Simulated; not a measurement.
# AlN (F-43m): optical mode 2 T2, singlet against strain, fitted and tested on a withheld row

System: AlN (F-43m), 1 N and 1 Al in the cell. From the study “AlN (F-43m) under biaxial strain in the (111) plane”.

Method: DFT LDA, scalar-relativistic, plane waves, PAW; PAW set soft_1. Settings shared by all rows: cutoff 420 eV. These are harmonic frequencies at zero temperature: anharmonic shifts, linewidths and thermal expansion are left out. The PAW files were made for PBE; the program adapts parts of them to the functional of the run, but their partial waves stay those of PBE, an approximation that was not tested in this session. Only the zone centre was solved, so an instability at another wavevector cannot show here.

Without the LO-TO term; optical modes are counted from below at rest and tracked from member to member by their patterns, and modes that stay within 0.3 cm⁻¹ of each other stand once; labels, where given, are those at rest; the edges not held and the atoms are relaxed in each cell.

Computed values, one withheld:

| strain (%) | optical mode 2 T2, singlet (cm⁻¹) |
| --- | --- |
| -4 | 714.46 |
| -3 | 700.00 |
| -2 | 686.92 |
| -1 | 675.22 |
| 0 | 664.97 |
| 1 | 656.15 |
| 2 | 648.73 |
| 3 | 642.68 |
| 4 | ? |

Q: Fit the rows given and predict the optical mode 2 T2, singlet at strain = 4 %.

**Law.** A mode that keeps its pattern shifts smoothly with strain, linearly at first; a cubic holds the slope and its change. In symbols, ω = c0 + c1 x + c2 x² + c3 x³, x in %, with optical mode 2 T2, singlet in cm⁻¹.

**Fit.** Least squares on 8 rows gives c0 = 664.985, c1 = -9.5494, c2 = 0.70577 and c3 = 7.5758e-5.

| strain (%) | computed | fit | computed − fit |
| --- | --- | --- | --- |
| -4 | 714.46 | 714.470 | -0.010 |
| -3 | 700.00 | 699.983 | 0.017 |
| -2 | 686.92 | 686.906 | 0.014 |
| -1 | 675.22 | 675.240 | -0.020 |
| 0 | 664.97 | 664.985 | -0.015 |
| 1 | 656.15 | 656.141 | 0.009 |
| 2 | 648.73 | 648.710 | 0.020 |
| 3 | 642.68 | 642.691 | -0.011 |

At zero strain the mode shifts by -9.55 cm⁻¹, or -1.44 %, for each percent of strain.

**Prediction.** At strain = 4 % the law predicts 638.085 cm⁻¹. The computed value is 637.91 cm⁻¹, 0.175 below the prediction (under 0.1 % of it). The row lies beyond the fitted rows, so this is an extrapolation. The miss is 12 times the rms residual of the fit, 0.015.

Wall times in the study that this comes from, which may hold more runs than are used here (LDA, AlN, 2 atoms, cutoff 420 eV), all on 4 threads of Intel Xeon Platinum 8559C (Emerald Rapids), shared host:

| run | k-mesh | runs | wall time |
| --- | --- | --- | --- |
| cell relaxation | 10×10×10 | 1 | 0.99 s |
| cell relaxation | 12×12×12 | 9 | 1.1 to 4.9 s each |
| DFPT phonons | 12×12×12 | 9 | 3.4 to 6.6 s each |

[Hosts, paths, dates, database ids (printed as entryN), source tags and the programs' standing remarks are cut or masked in the printed files.]
